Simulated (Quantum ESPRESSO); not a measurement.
**CaS (Oldhamite): how dense a q mesh**

Wanted: the dispersion of CaS (Oldhamite) from q meshes of several sizes.

Main program and level: Quantum ESPRESSO 7.5; DFT LDA, scalar-relativistic, plane waves, PseudoDojo stringent norm-conserving pseudopotentials.

The database entry behind the starting cell differs from later determinations by our own check (0.1 to 0.3 % short, probably kX units), so it need not match the best structure at ambient conditions.

### 1. The starting structure

Symmetry: Fm-3m, No. 225, cubic system. Conventional cell: a = 5.686 Å, b = 5.686 Å, c = 5.686 Å, α = 90.00°, β = 90.00°, γ = 90.00°. Nearest to Ca lie 6 S at 2.84 Å. S has 6 Ca at 2.84 Å nearest. Farther neighbours and most contacts between anions are not listed.

### 2. A probe with smearing

Before anything dear is run, a loose run with smearing shows whether this is a metal and how far the cell is from rest.

probe.in reads:

```
&CONTROL
  calculation = 'scf'
  prefix      = 'x'
  outdir      = './tmp'
  pseudo_dir  = './pseudo'
  tprnfor     = .true.
  tstress     = .true.
  verbosity   = 'high'
/
&SYSTEM
  ibrav       = 0
  nat         = 2
  ntyp        = 2
  ecutwfc     = 72.0
  occupations = 'smearing'
  smearing    = 'gaussian'
  degauss     = 0.01
/
&ELECTRONS
  conv_thr         = 1.0d-07
  mixing_beta      = 0.7
  electron_maxstep = 100
/
ATOMIC_SPECIES
 Ca     40.0780  Ca.upf
 S      32.0600  S.upf
CELL_PARAMETERS angstrom
    -2.843000000    0.000000000    2.843000000
     0.000000000    2.843000000    2.843000000
    -2.843000000    2.843000000    0.000000000
ATOMIC_POSITIONS crystal
 Ca     0.000000000   0.000000000   0.000000000
 S      0.500000000   0.500000000   0.500000000
K_POINTS automatic
 6 6 6 0 0 0
```

Command:

```console
$ OMP_NUM_THREADS=1 mpirun -n 4 pw.x -nk 4 -in probe.in > probe.out
```

What it wrote:

```text
[banners, grids, parts of the stress and lines that vanish by symmetry left out]
Program PWSCF v.7.5
     Message from routine setup:
     using ibrav=0 with symmetry is DISCOURAGED, use correct ibrav instead
[...]
kinetic-energy cutoff     =      72.0000  Ry
     charge density cutoff     =     288.0000  Ry
     scf convergence threshold =      1.0E-07
[...]
Exchange-correlation= SLA  PW   NOGX NOGC
                           (   1   4   0   0   0   0   0)
[...]
48 Sym. Ops., with inversion, found
[...]
(     0          1          0      )
                  (     0          0          1      )
[...]
(  0.0000000  1.0000000  0.0000000 )
                  ( -0.0000000 -0.0000000  1.0000000 )
[...]
(     1          0         -1      )
                  (     0          0         -1      )
[...]
( -0.0000000 -1.0000000 -0.0000000 )
[...]
(     0          1         -1      )
                  (     0          1          0      )
[...]
( -1.0000000  0.0000000  0.0000000 )
                  (  0.0000000  1.0000000 -0.0000000 )
[...]
number of k points=    16  Gaussian smearing, width (Ry)=  0.0100
[...]
End of self-consistent calculation
[...]
the Fermi energy is     7.0862 ev
!    total energy              =     -99.79719379 Ry
[...]
convergence has been achieved in   5 iterations
[...]
atom    1 type  1   force =    -0.00000000    0.00000000   -0.00000000
     atom    2 type  2   force =     0.00000000    0.00000000    0.00000000
[...]
Total force =     0.000000     Total SCF correction =     0.000000
[...]
total   stress  (Ry/bohr**3)                   (kbar)     P=      -38.68
[...]
XML data file, charge density, pseudopotentials, collected wavefunctions

   JOB DONE.
```

Elapsed: 3.1 s, on 4 MPI ranks of Arm Neoverse V2, shared host; 12 s of CPU time.

Read from the output:

```yaml
volume_per_atom: 22.98 Å³
pressure: -3.868 GPa
gap_on_the_k_mesh: 2.139 eV
```

A gap of 2.1 eV opens on this mesh, so the crystal is taken as an insulator; the start stands at -3.9 GPa.

### 3. Relaxing the cell and atoms

The relaxation runs at a cutoff a fifth above that of the response, since stress converges more slowly with the basis than frequencies do. Forces and stress are brought to rest with tight thresholds.

relax.in reads:

```
&CONTROL
  calculation   = 'vc-relax'
  prefix        = 'x'
  outdir        = './tmp'
  pseudo_dir    = './pseudo'
  tprnfor       = .true.
  tstress       = .true.
  forc_conv_thr = 2.0d-05
  etot_conv_thr = 1.0d-07
  nstep         = 40
/
&SYSTEM
  ibrav       = 0
  nat         = 2
  ntyp        = 2
  ecutwfc     = 86
  occupations = 'fixed'
  nbnd        = 10
/
&ELECTRONS
  conv_thr         = 1.0d-11
  mixing_beta      = 0.7
  electron_maxstep = 100
/
&IONS
/
&CELL
  press_conv_thr = 0.2
/
ATOMIC_SPECIES
 Ca     40.0780  Ca.upf
 S      32.0600  S.upf
CELL_PARAMETERS angstrom
    -2.843000000    0.000000000    2.843000000
     0.000000000    2.843000000    2.843000000
    -2.843000000    2.843000000    0.000000000
ATOMIC_POSITIONS crystal
 Ca     0.000000000   0.000000000   0.000000000
 S      0.500000000   0.500000000   0.500000000
K_POINTS automatic
 8 8 8 0 0 0
```

Command:

```console
$ OMP_NUM_THREADS=1 mpirun -n 4 pw.x -nk 4 -in relax.in > relax.out
```

What it wrote:

```text
[banners, grids, parts of the stress and lines that vanish by symmetry left out]
[banner, memory and clock lines left out]
Program PWSCF v.7.5

[...]
kinetic-energy cutoff     =      86.0000  Ry
     charge density cutoff     =     344.0000  Ry
     scf convergence threshold =      1.0E-11
[...]
energy convergence thresh.=      1.0E-07
     force convergence thresh. =      2.0E-05
     press convergence thresh. =      2.0E-01
     Exchange-correlation= SLA  PW   NOGX NOGC
                           (   1   4   0   0   0   0   0)
[...]
48 Sym. Ops., with inversion, found
[...]
number of k points=    29
[...]
c_bands:  1 eigenvalues not converged
[...]
End of self-consistent calculation
[...]
highest occupied, lowest unoccupied level (ev):     5.8594    8.0013
!    total energy              =     -99.79724928 Ry
[...]
convergence has been achieved in  11 iterations
[...]
atom    1 type  1   force =     0.00000000    0.00000000    0.00000000
     atom    2 type  2   force =     0.00000000    0.00000000    0.00000000
     Total force =     0.000000     Total SCF correction =     0.000000
[...]
total   stress  (Ry/bohr**3)                   (kbar)     P=      -38.93
[...]
number of bfgs steps    =   0
[...]
CELL_PARAMETERS (angstrom)
[...]
ATOMIC_POSITIONS (crystal)
Ca               0.0000000000        0.0000000000        0.0000000000
S                0.5000000000        0.5000000000        0.5000000000
[...]
New effective cutoffs (rho, wfc):  347.89   87.15
[...]
End of self-consistent calculation
[...]
highest occupied, lowest unoccupied level (ev):     6.0705    8.1648
!    total energy              =     -99.79865165 Ry
[...]
convergence has been achieved in   7 iterations
[...]
atom    1 type  1   force =     0.00000000    0.00000000    0.00000000
     atom    2 type  2   force =     0.00000000    0.00000000    0.00000000
     Total force =     0.000000     Total SCF correction =     0.000000
[...]
total   stress  (Ry/bohr**3)                   (kbar)     P=      -28.35
[...]
number of bfgs steps    =   1
[...]
CELL_PARAMETERS (angstrom)
[...]
ATOMIC_POSITIONS (crystal)
Ca               0.0000000000        0.0000000000        0.0000000000
S                0.5000000000        0.5000000000        0.5000000000
[...]
New effective cutoffs (rho, wfc):  354.95   88.91
[...]
End of self-consistent calculation
[...]
highest occupied, lowest unoccupied level (ev):     6.3990    8.4159
!    total energy              =     -99.79985679 Ry
[...]
convergence has been achieved in  10 iterations
[...]
atom    1 type  1   force =     0.00000000    0.00000000   -0.00000000
     atom    2 type  2   force =    -0.00000000   -0.00000000    0.00000000
     Total force =     0.000000     Total SCF correction =     0.000000
[...]
total   stress  (Ry/bohr**3)                   (kbar)     P=      -10.48
[...]
number of bfgs steps    =   2
[...]
CELL_PARAMETERS (angstrom)
[...]
ATOMIC_POSITIONS (crystal)
[...]
New effective cutoffs (rho, wfc):  359.06   89.94
[...]
End of self-consistent calculation
[...]
highest occupied, lowest unoccupied level (ev):     6.5921    8.5618
!    total energy              =     -99.80002514 Ry
[...]
convergence has been achieved in  11 iterations
[...]
atom    1 type  1   force =    -0.00000000   -0.00000000    0.00000000
     atom    2 type  2   force =     0.00000000    0.00000000    0.00000000
     Total force =     0.000000     Total SCF correction =     0.000000
[...]
total   stress  (Ry/bohr**3)                   (kbar)     P=        0.83
[...]
number of bfgs steps    =   3
[...]
CELL_PARAMETERS (angstrom)
[...]
ATOMIC_POSITIONS (crystal)
[...]
New effective cutoffs (rho, wfc):  358.76   89.87
[...]
End of self-consistent calculation
[...]
highest occupied, lowest unoccupied level (ev):     6.5779    8.5511
!    total energy              =     -99.80002615 Ry
[...]
convergence has been achieved in   8 iterations
[...]
atom    1 type  1   force =    -0.00000000   -0.00000000    0.00000000
     atom    2 type  2   force =     0.00000000    0.00000000    0.00000000
     Total force =     0.000000     Total SCF correction =     0.000000
[...]
total   stress  (Ry/bohr**3)                   (kbar)     P=       -0.02
[...]
number of bfgs steps    =   4
[...]
small trust_radius: resetting bfgs history
[...]
CELL_PARAMETERS (angstrom)
[...]
ATOMIC_POSITIONS (crystal)
[...]
New effective cutoffs (rho, wfc):  358.76   89.87
[...]
End of self-consistent calculation
[...]
highest occupied, lowest unoccupied level (ev):     6.5780    8.5512
!    total energy              =     -99.80002615 Ry
[...]
convergence has been achieved in   3 iterations
[...]
atom    1 type  1   force =    -0.00000000    0.00000000    0.00000000
     atom    2 type  2   force =     0.00000000    0.00000000   -0.00000000
     Total force =     0.000000     Total SCF correction =     0.000000
[...]
total   stress  (Ry/bohr**3)                   (kbar)     P=       -0.01
[...]
bfgs converged in   6 scf cycles and   5 bfgs steps
[...]
End of BFGS Geometry Optimization
     Final enthalpy           =     -99.8000261489 Ry
     File ./tmp/x.bfgs deleted, as requested
[...]
CELL_PARAMETERS (angstrom)
[...]
ATOMIC_POSITIONS (crystal)
Ca               0.0000000000       -0.0000000000       -0.0000000000
S                0.5000000000        0.5000000000        0.5000000000
[...]
Final scf calculation at the relaxed structure.
[...]
kinetic-energy cutoff     =      86.0000  Ry
     charge density cutoff     =     344.0000  Ry
     scf convergence threshold =      1.0E-13
[...]
press convergence thresh. =      2.0E-01
     Exchange-correlation= SLA  PW   NOGX NOGC
                           (   1   4   0   0   0   0   0)
[...]
48 Sym. Ops., with inversion, found
[...]
number of k points=    29
[...]
c_bands:  2 eigenvalues not converged
     c_bands:  2 eigenvalues not converged
     c_bands:  2 eigenvalues not converged
     c_bands:  1 eigenvalues not converged
     c_bands:  1 eigenvalues not converged
     c_bands:  2 eigenvalues not converged
     c_bands:  2 eigenvalues not converged
[...]
End of self-consistent calculation
[...]
highest occupied, lowest unoccupied level (ev):     6.5780    8.5512
!    total energy              =     -99.80002373 Ry
[...]
convergence has been achieved in  13 iterations
[...]
atom    1 type  1   force =     0.00000000    0.00000000    0.00000000
     atom    2 type  2   force =     0.00000000    0.00000000    0.00000000
     Total force =     0.000000     Total SCF correction =     0.000000
[...]
total   stress  (Ry/bohr**3)                   (kbar)     P=       -0.02
[...]
XML data file, charge density, pseudopotentials, collected wavefunctions
```

The job ended after 38 s (4 MPI ranks; 2.5 min of CPU time).

Relaxation path:

| step | energy less that of the first step (eV) | largest force (eV/Å) | pressure (GPa) | volume (Å³) |
| --- | --- | --- | --- | --- |
| 1 | 0.0000 | 0.0000 | -3.89 | 45.96 |
| 2 | -0.0191 | 0.0000 | -2.83 | 45.05 |
| 3 | -0.0355 | 0.0000 | -1.05 | 43.71 |
| 4 | -0.0378 | 0.0000 | 0.08 | 42.97 |
| 5 | -0.0378 | 0.0000 | 0.00 | 43.02 |
| 6 | -0.0378 | 0.0000 | 0.00 | 43.02 |
| 7 | -0.0377 | 0.0000 | 0.00 | 43.02 |

| conventional cell, symmetrised | before | after | change |
| --- | --- | --- | --- |
| a (Å) | 5.686 | 5.562 | -2.2 % |
| b (Å) | 5.686 | 5.562 | -2.2 % |
| c (Å) | 5.686 | 5.562 | -2.2 % |
| volume (Å³/atom) | 22.98 | 21.51 | -6.4 % |

Final coordinates:

```cif
data_structure
_symmetry_space_group_name_H-M 'P 1'
_symmetry_Int_Tables_number 1
_cell_length_a 3.9331
_cell_length_b 3.9331
_cell_length_c 3.9331
_cell_angle_alpha 60.000
_cell_angle_beta 60.000
_cell_angle_gamma 60.000
_cell_volume 43.02
loop_
_atom_site_label
_atom_site_type_symbol
_atom_site_fract_x
_atom_site_fract_y
_atom_site_fract_z
_atom_site_occupancy
Ca1 Ca 0.00000 0.00000 0.00000 1
S2 S 0.50000 0.50000 0.50000 1
```

The last row of the table of steps is pw.x's closing run on a basis chosen anew for the final cell, so its energy can jump.

This step gave:

| Property | Result |
| --- | --- |
| volume per atom | 21.51 Å³ |
| pressure | -0.002 GPa |
| gap on the k-mesh | 1.973 eV |

The volume changes by -6.4 % from the cell with which this run began.

### 4. Self-consistent run for the response

Perturbation theory inherits every error of the wavefunctions, so the threshold is set near the limit of the arithmetic. With a gap, occupations are fixed, which also allows the response to an electric field.

scf.in reads:

```
&CONTROL
  calculation = 'scf'
  prefix      = 'x'
  outdir      = './tmp'
  pseudo_dir  = './pseudo'
  tprnfor     = .true.
  tstress     = .true.
/
&SYSTEM
  ibrav       = 0
  nat         = 2
  ntyp        = 2
  ecutwfc     = 72.0
  occupations = 'fixed'
  nbnd        = 10
/
&ELECTRONS
  conv_thr         = 1.0d-12
  mixing_beta      = 0.7
  electron_maxstep = 100
/
ATOMIC_SPECIES
 Ca     40.0780  Ca.upf
 S      32.0600  S.upf
CELL_PARAMETERS angstrom
    -2.781100290    0.000000000    2.781100290
     0.000000000    2.781100290    2.781100290
    -2.781100290    2.781100290    0.000000000
ATOMIC_POSITIONS crystal
 Ca     0.000000000   0.000000000   0.000000000
 S      0.500000000   0.500000000   0.500000000
K_POINTS automatic
 8 8 8 0 0 0
```

Command:

```console
$ OMP_NUM_THREADS=1 mpirun -n 4 pw.x -nk 4 -in scf.in > scf.out
```

What it wrote:

```text
[banners, grids, parts of the stress and lines that vanish by symmetry left out]
[banner, memory and clock lines left out]
Program PWSCF v.7.5

[...]
kinetic-energy cutoff     =      72.0000  Ry
     charge density cutoff     =     288.0000  Ry
     scf convergence threshold =      1.0E-12
[...]
Exchange-correlation= SLA  PW   NOGX NOGC
                           (   1   4   0   0   0   0   0)
[...]
48 Sym. Ops., with inversion, found
[...]
number of k points=    29
[...]
c_bands:  1 eigenvalues not converged
[...]
End of self-consistent calculation
[...]
highest occupied, lowest unoccupied level (ev):     6.5780    8.5512
!    total energy              =     -99.80001574 Ry
[...]
convergence has been achieved in  13 iterations
[...]
atom    1 type  1   force =     0.00000000    0.00000000   -0.00000000
     atom    2 type  2   force =     0.00000000    0.00000000   -0.00000000
     Total force =     0.000000     Total SCF correction =     0.000000
[...]
total   stress  (Ry/bohr**3)                   (kbar)     P=       -0.03
[...]
XML data file, charge density, pseudopotentials, collected wavefunctions
```

Wall time 7.9 s (4 MPI ranks); 31 s of CPU time.

Numbers from this step:

- pressure: -0.003000 GPa

The cell stands at -0.0030 GPa, close enough for phonons.

(Part 1 of 4 ends here.)

[Host names and launcher messages were left out of these logs when they were recorded.]

[Logs are printed without paths, hosts, clocks, repeated set-up lines and the standing remarks that a program may print on its own settings, such as how far it seeks lower states.]

[Hosts, paths, dates, database ids (printed as entryN), source tags and the programs' standing remarks are cut or masked in the printed files.]
